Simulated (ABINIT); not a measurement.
# HgS (Cinnabar): changed settings of a GW run in ABINIT

Aim: change inputs of a GW run on HgS (Cinnabar) and see what moves.

Calculated with ABINIT 10.8.3; PBE and many-body steps on it, plane waves.

### 1. Set-up

It takes space group P3_221 (No. 154, trigonal). The conventional cell has a = 4.145 Å, b = 4.145 Å, c = 9.496 Å, α = 90.00°, β = 90.00°, γ = 120.00°. Nearest to Hg lie 2 S at 2.37 Å. Nearest to S lie 2 Hg at 2.37 Å. Farther neighbours and most contacts between anions are not listed.

The cell and positions come from the Crystallography Open Database and are kept as given unless a step says otherwise. Spin-orbit coupling is left out unless a step names it.

### 2. Screening, 3×3×2 mesh, 126 bands, screening to 108.8 eV

This step: ABINIT 10.8.3; RPA screening on PBE, plane waves, norm-conserving pseudopotentials.

The RPA dielectric matrix is built and inverted for each q.

run.abi

```
acell 3*1.0 Angstrom
rprim 
  4.145000000008 -0.000000000002 0.000000000000
  -2.072500000002 3.589675298694 0.000000000000
  0.000000000000 0.000000000000 9.496000000000
ntypat 2
znucl 80 16
natom 6
typat 1 1 1 2 2 2
xred 
  0.719800000000 0.000000000000 0.666666666667
  0.000000000000 0.719800000000 0.333333333333
  0.280200000000 0.280200000000 0.000000000000
  0.488900000000 0.000000000000 0.166666666667
  0.000000000000 0.488900000000 0.833333333333
  0.511100000000 0.511100000000 0.500000000000
pp_dirpath "pseudos"
pseudos "Hg.upf, S.upf"
ecut 29
ngkpt 3 3 2
nshiftk 1
shiftk 0 0 0
kptopt 1
chksymbreak 0
istwfk *1
occopt 1
irdwfk 1
optdriver 3
nband 126
ecuteps 4
inclvkb 2
awtr 1
symchi 1
indata_prefix "in"
outdata_prefix "out"
tmpdata_prefix "tmp"
```

Command:

```
OMP_NUM_THREADS=1 mpirun -n 8 abinit run.abi > log
```

Log:

```text
.Version 10.8.3 of ABINIT. v10.8.2 released Aug 2026.

 Symmetries : space group P3_2 2 1 (#154); Bravais hP (primitive hexag.)
[... echo of the input left out ...]
== DATASET  1 ==================================================================
-   mpi_nproc: 8, omp_nthreads: 1 (-1 if OMP is not activated)

--- !DatasetInfo
iteration_state: {dtset: 1, }
dimensions: {natom: 6, nkpt: 6, mband: 126, nsppol: 1, nspinor: 1, nspden: 1, mpw: 7195, }
cutoff_energies: {ecut:  29.0, pawecutdg:  -1.0, }
electrons: {nelect:   7.80000000E+01, charge:   0.00000000E+00, occopt:   1.00000000E+00, tsmear:   1.00000000E-02, }

 SCREENING: Calculation of the susceptibility and dielectric matrices

 Based on a program developped by R.W. Godby, V. Olevano, G. Onida, and L. Reining.
 Incorporated in ABINIT by V. Olevano, G.-M. Rignanese, and M. Torrent.
.Using double precision arithmetic ; gwpc =  8

[... cell and pseudopotentials left out ...]
--------------------------------------------------------------------------------

 ==== K-mesh for the wavefunctions ====
 Number of points in the irreducible wedge :     6
[... list of points left out ...]
 Together with  6 symmetry operations and time-reversal symmetry
 yields    18 points in the full Brillouin Zone.

 ==== Q-mesh for the screening function ====
 Number of points in the irreducible wedge :     6
[... list of points left out ...]
 Together with  6 symmetry operations and time-reversal symmetry
 yields    18 points in the full Brillouin Zone.

 setmesh: FFT mesh size selected  =    24x   24x   60
          total number of points  =        34560

 vcoul_init : cutoff-mode = AUXILIARY_FUNCTION
 q-points for optical limit:   1
     1)      0.000010    0.000020    0.000030

- screening: taking advantage of time-reversal symmetry
- Maximum band index for partially occupied states nbvw = 39
- Remaining bands to be divided among processors   nbcw = 87
- Number of bands treated by each node ~10

 Number of electrons calculated from density =   78.0000; Expected =   78.0000
 average of density, n =  0.081805
 r_s =    1.4290
 omega_plasma =   27.5895 [eV]

 calculating chi0 at frequencies [eV] :
  1    0.000000E+00    0.000000E+00
  2    0.000000E+00    2.758954E+01

--------------------------------------------------------------------------------
  q-point number  1        q = ( 0.000000, 0.000000, 0.000000) [r.l.u.]
--------------------------------------------------------------------------------
[... chi0 elements left out ...]
 For q-point:  0.000010 0.000020 0.000030
  dielectric constant =   8.5047
  dielectric constant without local fields =   9.8469

  Average fulfillment of the sum rule on Im[epsilon] for q-point    1 :     50.27  [%]
[... wings left out ...]
  q-point number  2        q = ( 0.333333, 0.000000, 0.000000) [r.l.u.]
--------------------------------------------------------------------------------
[... chi0 elements left out ...]
  Average fulfillment of the sum rule on Im[epsilon] for q-point    2 :     51.72  [%]

 [... 4 further q-points ...]
```

It took 45 s on 8 MPI ranks of Arm Neoverse V1, shared host; peak memory 2.7 GiB.

Numbers from this step:

```
ε∞ with local fields, on this mesh, along the program's q direction : 8.505
the same without local fields                                       : 9.847
plasma frequency                                                    : 27.59 eV
plane waves in the screening matrix                                 : 389
```

Local fields lower ε∞ by 14 %. On a Γ-centred mesh this coarse the value itself is usually too large, while a short band sum pulls it down.

### 3. Base

The self-energy is evaluated for the states that the input lists, and the levels follow from it, in one-shot runs by the linearised quasiparticle equation.

This step: G0W0 on PBE, plane waves, norm-conserving pseudopotentials.

Changes to run.abi since step 2:

```diff
@@ -27,8 +27,15 @@
 irdwfk 1
-optdriver 3
+optdriver 4
 nband 126
+gwcalctyp 0
+ecutsigx 29
+symsigma 1
+nkptgw 1
+kptgw 
+  0.0000000000 0.0000000000 0.0000000000
+bdgw 
+  38 42
 ecuteps 4
-inclvkb 2
-awtr 1
-symchi 1
+irdscr 1
+ppmodel 1
 indata_prefix "in"
```

Log:

```text
.Version 10.8.3 of ABINIT. v10.8.2 released Aug 2026.

 Symmetries : space group P3_2 2 1 (#154); Bravais hP (primitive hexag.)
[... echo of the input left out ...]
== DATASET  1 ==================================================================
-   mpi_nproc: 8, omp_nthreads: 1 (-1 if OMP is not activated)

--- !DatasetInfo
iteration_state: {dtset: 1, }
dimensions: {natom: 6, nkpt: 6, mband: 126, nsppol: 1, nspinor: 1, nspden: 1, mpw: 7195, }
cutoff_energies: {ecut:  29.0, pawecutdg:  -1.0, }
electrons: {nelect:   7.80000000E+01, charge:   0.00000000E+00, occopt:   1.00000000E+00, tsmear:   1.00000000E-02, }

 SIGMA: Calculation of the GW corrections

 Based on a program developped by R.W. Godby, V. Olevano, G. Onida, and L. Reining.
 Incorporated in ABINIT by V. Olevano, G.-M. Rignanese, and M. Torrent.
.Using double precision arithmetic ; gwpc =  8

[... cell and pseudopotentials left out ...]
--------------------------------------------------------------------------------

 ==== K-mesh for the wavefunctions ====
 Number of points in the irreducible wedge :     6
[... list of points left out ...]
 Together with  6 symmetry operations and time-reversal symmetry
 yields    18 points in the full Brillouin Zone.

 ==== Q-mesh for screening function ====
 Number of points in the irreducible wedge :     6
[... list of points left out ...]
 Together with  6 symmetry operations and time-reversal symmetry
 yields    18 points in the full Brillouin Zone.

 vcoul_init : cutoff-mode = AUXILIARY_FUNCTION
 q-points for optical limit:   1
     1)      0.000010    0.000020    0.000030
 setmesh: FFT mesh size selected  =    36x   36x   90
          total number of points  =       116640

 Number of electrons calculated from density =   78.0000; Expected =   78.0000
 average of density, n =  0.081805
 r_s =    1.4290
 omega_plasma =   27.5895 [eV]

 === KS Band Gaps ===
  >>>> For spin  1
   Minimum direct gap =   1.4408 [eV], located at k-point      :   0.0000  0.0000  0.0000
   Fundamental gap    =   1.4408 [eV], Top of valence bands at :   0.0000  0.0000  0.0000
                                       Bottom of conduction at :   0.0000  0.0000  0.0000
 SIGMA fundamental parameters:
 PLASMON POLE MODEL  1
 number of plane-waves for SigmaX                 7195
 number of plane-waves for SigmaC and W            389
 number of plane-waves for wavefunctions          7195
 number of bands                                   126
 number of independent spin polarizations            1
 number of spinorial components                      1
 number of k-points in IBZ                           6
 number of q-points in IBZ                           6
 number of symmetry operations                       6
 number of k-points in BZ                           18
 number of q-points in BZ                           18
 number of frequencies for dSigma/dE                 9
 frequency step for dSigma/dE [eV]                0.25
 number of omega for Sigma on real axis              0
 max omega for Sigma on real axis  [eV]           0.00
 zcut for avoiding poles [eV]                     0.10

 EPSILON^-1 parameters (SCR file):
 dimension of the eps^-1 matrix on file            389
 dimension of the eps^-1 matrix used               389
 number of plane-waves for wavefunctions          7195
 number of bands                                   126
 number of q-points in IBZ                           6
 number of frequencies                               2
 number of real frequencies                          1
 number of imag frequencies                          1

 matrix elements of self-energy operator (all in [eV])

 Perturbative Calculation

--- !SelfEnergy_ee
iteration_state: {dtset: 1, }
kpoint     : [   0.000,    0.000,    0.000, ]
spin       : 1
KS_gap     :    1.441
QP_gap     :    2.296
Delta_QP_KS:    0.855
data: !SigmaeeData |
     Band     E0 <VxcDFT>   SigX SigC(E0)      Z dSigC/dE  Sig(E)    E-E0       E
       38   5.528 -14.925 -17.528   2.641   0.789  -0.268 -14.895   0.030   5.558
       39   5.528 -14.925 -17.528   2.641   0.789  -0.268 -14.895   0.030   5.558
       40   6.969 -14.971 -11.802  -2.072   0.807  -0.239 -14.086   0.885   7.854
       41   8.914 -11.785  -7.668  -3.171   0.819  -0.221 -11.010   0.775   9.689
       42   8.914 -11.785  -7.668  -3.171   0.819  -0.221 -11.010   0.775   9.689

== END DATASET(S) ==============================================================
================================================================================

 -outvars: echo values of variables after computation  --------
           etotal      0.0000000000E+00
            nband         126
             nkpt           6
          spgroup         154
 [... the other variables as echoed above ...]

 Calculation completed.
```

Wall time 7.5 s (8 MPI ranks); peak memory 1.8 GiB; 59 s of CPU time.

This step gave:

```yaml
g0w0_gap_on_the_points_computed: 2.296 eV
starting_gap_on_the_mesh: 1.441 eV
k_of_the_valence_top: 0, 0, 0
k_of_the_conduction_bottom: 0, 0, 0
z_at_the_valence_top: 0.789
z_at_the_conduction_bottom: 0.807
least_direct_g0w0_gap_on_the_computed_points: 2.296 eV
```

The gap on the mesh goes from 1.44 eV to 2.30 eV, a correction of +0.86 eV.

### 4. Broadening of the poles

Changes to run.abi since step 3:

```diff
@@ -40,2 +40,3 @@
 ppmodel 1
+zcut 1.0 eV
 indata_prefix "in"
```

Log:

```text
.Version 10.8.3 of ABINIT. v10.8.2 released Aug 2026.

 Symmetries : space group P3_2 2 1 (#154); Bravais hP (primitive hexag.)
[... echo of the input left out ...]
== DATASET  1 ==================================================================
-   mpi_nproc: 8, omp_nthreads: 1 (-1 if OMP is not activated)

--- !DatasetInfo
iteration_state: {dtset: 1, }
dimensions: {natom: 6, nkpt: 6, mband: 126, nsppol: 1, nspinor: 1, nspden: 1, mpw: 7195, }
cutoff_energies: {ecut:  29.0, pawecutdg:  -1.0, }
electrons: {nelect:   7.80000000E+01, charge:   0.00000000E+00, occopt:   1.00000000E+00, tsmear:   1.00000000E-02, }

 SIGMA: Calculation of the GW corrections

 Based on a program developped by R.W. Godby, V. Olevano, G. Onida, and L. Reining.
 Incorporated in ABINIT by V. Olevano, G.-M. Rignanese, and M. Torrent.
.Using double precision arithmetic ; gwpc =  8

[... cell and pseudopotentials left out ...]
--------------------------------------------------------------------------------

 ==== K-mesh for the wavefunctions ====
 Number of points in the irreducible wedge :     6
[... list of points left out ...]
 Together with  6 symmetry operations and time-reversal symmetry
 yields    18 points in the full Brillouin Zone.

 ==== Q-mesh for screening function ====
 Number of points in the irreducible wedge :     6
[... list of points left out ...]
 Together with  6 symmetry operations and time-reversal symmetry
 yields    18 points in the full Brillouin Zone.

 vcoul_init : cutoff-mode = AUXILIARY_FUNCTION
 q-points for optical limit:   1
     1)      0.000010    0.000020    0.000030
 setmesh: FFT mesh size selected  =    36x   36x   90
          total number of points  =       116640

 Number of electrons calculated from density =   78.0000; Expected =   78.0000
[...]
number of q-points in IBZ                           6
 number of symmetry operations                       6
 number of k-points in BZ                           18
 number of q-points in BZ                           18
 number of frequencies for dSigma/dE                 9
 frequency step for dSigma/dE [eV]                0.25
 number of omega for Sigma on real axis              0
 max omega for Sigma on real axis  [eV]           0.00
 zcut for avoiding poles [eV]                     1.00

 EPSILON^-1 parameters (SCR file):
 dimension of the eps^-1 matrix on file            389
 dimension of the eps^-1 matrix used               389
 number of plane-waves for wavefunctions          7195
 number of bands                                   126
 number of q-points in IBZ                           6
 number of frequencies                               2
 number of real frequencies                          1
 number of imag frequencies                          1

 matrix elements of self-energy operator (all in [eV])

 Perturbative Calculation

--- !SelfEnergy_ee
iteration_state: {dtset: 1, }
kpoint     : [   0.000,    0.000,    0.000, ]
spin       : 1
KS_gap     :    1.441
QP_gap     :    2.296
Delta_QP_KS:    0.855
data: !SigmaeeData |
     Band     E0 <VxcDFT>   SigX SigC(E0)      Z dSigC/dE  Sig(E)    E-E0       E
       38   5.528 -14.925 -17.528   2.641   0.789  -0.268 -14.895   0.030   5.558
       39   5.528 -14.925 -17.528   2.641   0.789  -0.268 -14.895   0.030   5.558
       40   6.969 -14.971 -11.802  -2.072   0.807  -0.239 -14.086   0.885   7.854
       41   8.914 -11.785  -7.668  -3.171   0.819  -0.221 -11.010   0.775   9.689
       42   8.914 -11.785  -7.668  -3.171   0.819  -0.221 -11.010   0.775   9.689

== END DATASET(S) ==============================================================
================================================================================

 -outvars: echo values of variables after computation  --------
           etotal      0.0000000000E+00
            nband         126
             nkpt           6
          spgroup         154
 [... the other variables as echoed above ...]

 Calculation completed.
```

Run time: 7 s. Hardware: 8 MPI ranks; peak memory 1.8 GiB; 55 s of CPU time.

Numbers from this step:

```
G0W0 gap on the points computed              : 2.296 eV
starting gap on the mesh                     : 1.441 eV
k of the valence top                         : 0, 0, 0
k of the conduction bottom                   : 0, 0, 0
Z at the valence top                         : 0.789
Z at the conduction bottom                   : 0.807
least direct G0W0 gap on the computed points : 2.296 eV
```

Against G0W0 in ABINIT (3×3×2 mesh, 126 bands, screening to 108.8 eV, Godby-Needs plasmon pole), the gap moves by +0.000 eV.

### 5. Exchange cutoff

Changes to run.abi since step 4:

```diff
@@ -30,3 +30,3 @@
 gwcalctyp 0
-ecutsigx 29
+ecutsigx 58
 symsigma 1
@@ -40,3 +40,2 @@
 ppmodel 1
-zcut 1.0 eV
 indata_prefix "in"
```

Log:

```text
.Version 10.8.3 of ABINIT. v10.8.2 released Aug 2026.

 Symmetries : space group P3_2 2 1 (#154); Bravais hP (primitive hexag.)
[... echo of the input left out ...]
== DATASET  1 ==================================================================
-   mpi_nproc: 8, omp_nthreads: 1 (-1 if OMP is not activated)

--- !DatasetInfo
iteration_state: {dtset: 1, }
dimensions: {natom: 6, nkpt: 6, mband: 126, nsppol: 1, nspinor: 1, nspden: 1, mpw: 7195, }
cutoff_energies: {ecut:  29.0, pawecutdg:  -1.0, }
electrons: {nelect:   7.80000000E+01, charge:   0.00000000E+00, occopt:   1.00000000E+00, tsmear:   1.00000000E-02, }

 SIGMA: Calculation of the GW corrections

 Based on a program developped by R.W. Godby, V. Olevano, G. Onida, and L. Reining.
 Incorporated in ABINIT by V. Olevano, G.-M. Rignanese, and M. Torrent.
.Using double precision arithmetic ; gwpc =  8

[... cell and pseudopotentials left out ...]
--------------------------------------------------------------------------------

 ==== K-mesh for the wavefunctions ====
 Number of points in the irreducible wedge :     6
[... list of points left out ...]
 Together with  6 symmetry operations and time-reversal symmetry
 yields    18 points in the full Brillouin Zone.

 ==== Q-mesh for screening function ====
 Number of points in the irreducible wedge :     6
[... list of points left out ...]
 Together with  6 symmetry operations and time-reversal symmetry
 yields    18 points in the full Brillouin Zone.

 vcoul_init : cutoff-mode = AUXILIARY_FUNCTION
 q-points for optical limit:   1
     1)      0.000010    0.000020    0.000030
 setmesh: FFT mesh size selected  =    40x   40x  108
          total number of points  =       172800

 Number of electrons calculated from density =   78.0000; Expected =   78.0000
[...]
number of q-points in IBZ                           6
 number of symmetry operations                       6
 number of k-points in BZ                           18
 number of q-points in BZ                           18
 number of frequencies for dSigma/dE                 9
 frequency step for dSigma/dE [eV]                0.25
 number of omega for Sigma on real axis              0
 max omega for Sigma on real axis  [eV]           0.00
 zcut for avoiding poles [eV]                     0.10

 EPSILON^-1 parameters (SCR file):
 dimension of the eps^-1 matrix on file            389
 dimension of the eps^-1 matrix used               389
 number of plane-waves for wavefunctions          7195
 number of bands                                   126
 number of q-points in IBZ                           6
 number of frequencies                               2
 number of real frequencies                          1
 number of imag frequencies                          1

 matrix elements of self-energy operator (all in [eV])

 Perturbative Calculation

--- !SelfEnergy_ee
iteration_state: {dtset: 1, }
kpoint     : [   0.000,    0.000,    0.000, ]
spin       : 1
KS_gap     :    1.441
QP_gap     :    2.295
Delta_QP_KS:    0.854
data: !SigmaeeData |
     Band     E0 <VxcDFT>   SigX SigC(E0)      Z dSigC/dE  Sig(E)    E-E0       E
       38   5.528 -14.925 -17.530   2.641   0.789  -0.268 -14.897   0.029   5.557
       39   5.528 -14.925 -17.530   2.641   0.789  -0.268 -14.897   0.029   5.557
       40   6.969 -14.971 -11.805  -2.072   0.807  -0.239 -14.088   0.883   7.852
       41   8.914 -11.785  -7.669  -3.171   0.819  -0.221 -11.011   0.774   9.687
       42   8.914 -11.785  -7.669  -3.171   0.819  -0.221 -11.011   0.774   9.687

== END DATASET(S) ==============================================================
================================================================================

 -outvars: echo values of variables after computation  --------
           etotal      0.0000000000E+00
            nband         126
             nkpt           6
          spgroup         154
 [... the other variables as echoed above ...]

 Calculation completed.
```

Wall time 7.4 s (8 MPI ranks); peak memory 1.7 GiB.

This step gave:

```
G0W0 gap on the points computed              : 2.295 eV
starting gap on the mesh                     : 1.441 eV
k of the valence top                         : 0, 0, 0
k of the conduction bottom                   : 0, 0, 0
Z at the valence top                         : 0.789
Z at the conduction bottom                   : 0.807
least direct G0W0 gap on the computed points : 2.295 eV
```

(Continued in part 2 of 2.)

[Paths, hosts, dates, memory and timing lines, banners, echoed tables and standing remarks are left out of the program output.]

[Logs are printed without paths, hosts, clocks, repeated set-up lines and the standing remarks that a program may print on its own settings, such as how far it seeks lower states.]

[Runs of the session that timed out or met a known fault of the program may be left out.]

[Hosts, paths, dates, database ids (printed as entryN), source tags and the programs' standing remarks are cut or masked in the printed files.]

[G0W0 gaps are taken among the corrected bands and points alone; a level outside them can change the order at an edge.]

[Where the unnamed code stands beside ABINIT at settings called matched, ABINIT's density can come from a denser mesh and the files from another edition; pairs whose starting gaps differed by over 0.03 eV were left out, so agreement reads better than it is.]
